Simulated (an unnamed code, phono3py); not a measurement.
**SrO (Fm-3m): solver, mesh and scattering choices in phono3py**

The structure is cubic, space group Fm-3m (No. 225). Conventional cell: a = 5.160 Å, b = 5.160 Å, c = 5.160 Å, α = 90.00°, β = 90.00°, γ = 90.00°. Nearest to Sr lie 6 O at 2.58 Å. Nearest to O lie 6 Sr at 2.58 Å. Farther neighbours and most contacts between anions are not listed.

```xyz
2
Lattice="0.0000 2.5801 2.5801 2.5801 0.0000 2.5801 2.5801 2.5801 0.0000" Properties=species:S:1:pos:R:3 pbc="T T T"
Sr    2.5801    2.5801    2.5801
O     0.0000    0.0000    0.0000
```

- method: DFT r2SCAN, scalar-relativistic, plane waves, PAW; PAW set soft_1; phono3py on the unnamed code's force constants (and 1 further level or step)
- program: the unnamed code and phono3py 4.10.0
- settings of one run: third order supercell 3×3×3, 6×6×6 supercell, pair cutoff 4.619 Å, dipole term on, q-mesh of the transport sums 21×21×21, isotopes natural, solver RTA, delta function tetrahedron
- notes: The database entry behind the starting cell differs from later determinations by our own check (about 0.5 % short). The last step of the mesh series (23 to 31) moves κ at 300 K by -1.1 %, while the coarsest mesh gives 51 % of the densest value. A measured thermal conductivity near room temperature is 12 W/m/K (arXiv:1611.05714); the calculated 15.3 W/m/K differs by +28 %. Four-phonon, defect and boundary scattering, which are left out, would lower the calculated value; thermal expansion is left out too.
- κ at 300 K, RTA, natural isotopes, mesh 21×21×21: 15.0 W/m/K
- κ at 300 K, RTA, pure, mesh 21×21×21: 15.0 W/m/K
- κ at 300 K, LBTE, mesh 19×19×19: 15.3 W/m/K
- κ at 300 K, with coherences, mesh 21×21×21: 15.1 W/m/K
- κ at 300 K, no dipole term, mesh 21×21×21: 15.1 W/m/K

On these constants κ of SrO at 300 K is 15.0 W/(m K) in the base run, by relaxation time; smearing and coherences move that between 13.8 and 15.1. The full solution gives 15.3 W/(m K) (phono3py, mesh 19×19×19). On the same constants and mesh the unnamed code's figure, which includes its coherence part, and phono3py's, which doesn't, differ by up to 3.2 %; with phono3py's own coherence part added, which is defined differently, the largest difference is 0.12 %.

Measured cost of this study's runs, whether or not they are used above (r2SCAN, SrO, 2 atoms in the unit cell, third-order supercell 3×3×3), on shared hosts:

| program | run | k-mesh | cutoff | q-mesh | supercell | dense mesh | hardware | runs | wall time |
| --- | --- | --- | --- | --- | --- | --- | --- | --- | --- |
| phono3py | three-phonon scattering from given force constants | – | – | – | 6×6×6 | 21×21×21 | 8 threads of Intel Xeon Platinum 8375C at 2.90GHz (Ice Lake) | 10 | 35 to 42 s each |
| phono3py | three-phonon scattering from given force constants (altered settings) | – | – | – | 6×6×6 | 5×5×5 | 8 threads of Intel Xeon Platinum 8375C at 2.90GHz (Ice Lake) | 1 | 3.6 s |
| phono3py | three-phonon scattering from given force constants (altered settings) | – | – | – | 6×6×6 | 7×7×7 | 8 threads of Intel Xeon Platinum 8375C at 2.90GHz (Ice Lake) | 1 | 3.8 s |
| phono3py | three-phonon scattering from given force constants (altered settings) | – | – | – | 6×6×6 | 11×11×11 | 8 threads of Intel Xeon Platinum 8375C at 2.90GHz (Ice Lake) | 1 | 4.7 s |
| phono3py | three-phonon scattering from given force constants | – | – | – | 6×6×6 | 15×15×15 | 8 threads of Intel Xeon Platinum 8375C at 2.90GHz (Ice Lake) | 1 | 9.8 s |
| phono3py | three-phonon scattering from given force constants | – | – | – | 6×6×6 | 19×19×19 | 8 threads of Intel Xeon Platinum 8375C at 2.90GHz (Ice Lake) | 2 | 26 s to 5.4 min each |
| phono3py | three-phonon scattering from given force constants | – | – | – | 6×6×6 | 23×23×23 | 8 threads of Intel Xeon Platinum 8375C at 2.90GHz (Ice Lake) | 2 | 3.6 to 68 s each |
| phono3py | three-phonon scattering from given force constants | – | – | – | 6×6×6 | 31×31×31 | 8 threads of Intel Xeon Platinum 8375C at 2.90GHz (Ice Lake) | 1 | 6.2 min |
| phono3py | three-phonon scattering from given force constants (altered settings) | – | – | – | 6×6×6 | – | 8 threads of Intel Xeon Platinum 8375C at 2.90GHz (Ice Lake) | 1 | 3.5 s |
| unnamed code | finite-displacement phonons and thermal conductivity | 6×6×6 | 500 eV | 6×6×6 | – | 21×21×21 | 1 × NVIDIA GB200 (shared by up to 2 runs) with 18 threads of Arm Neoverse V2 | 1 | 11 min |

Each time is that of one step. Some steps read the files of earlier runs, which need not all be listed here.

[Logs are printed without paths, hosts, clocks, repeated set-up lines and the standing remarks that a program may print on its own settings, such as how far it seeks lower states.]

[Hosts, paths, dates, database ids (printed as entryN), source tags and the programs' standing remarks are cut or masked in the printed files.]

[A step with changed settings may run another functional than the one named; its input shows which.]
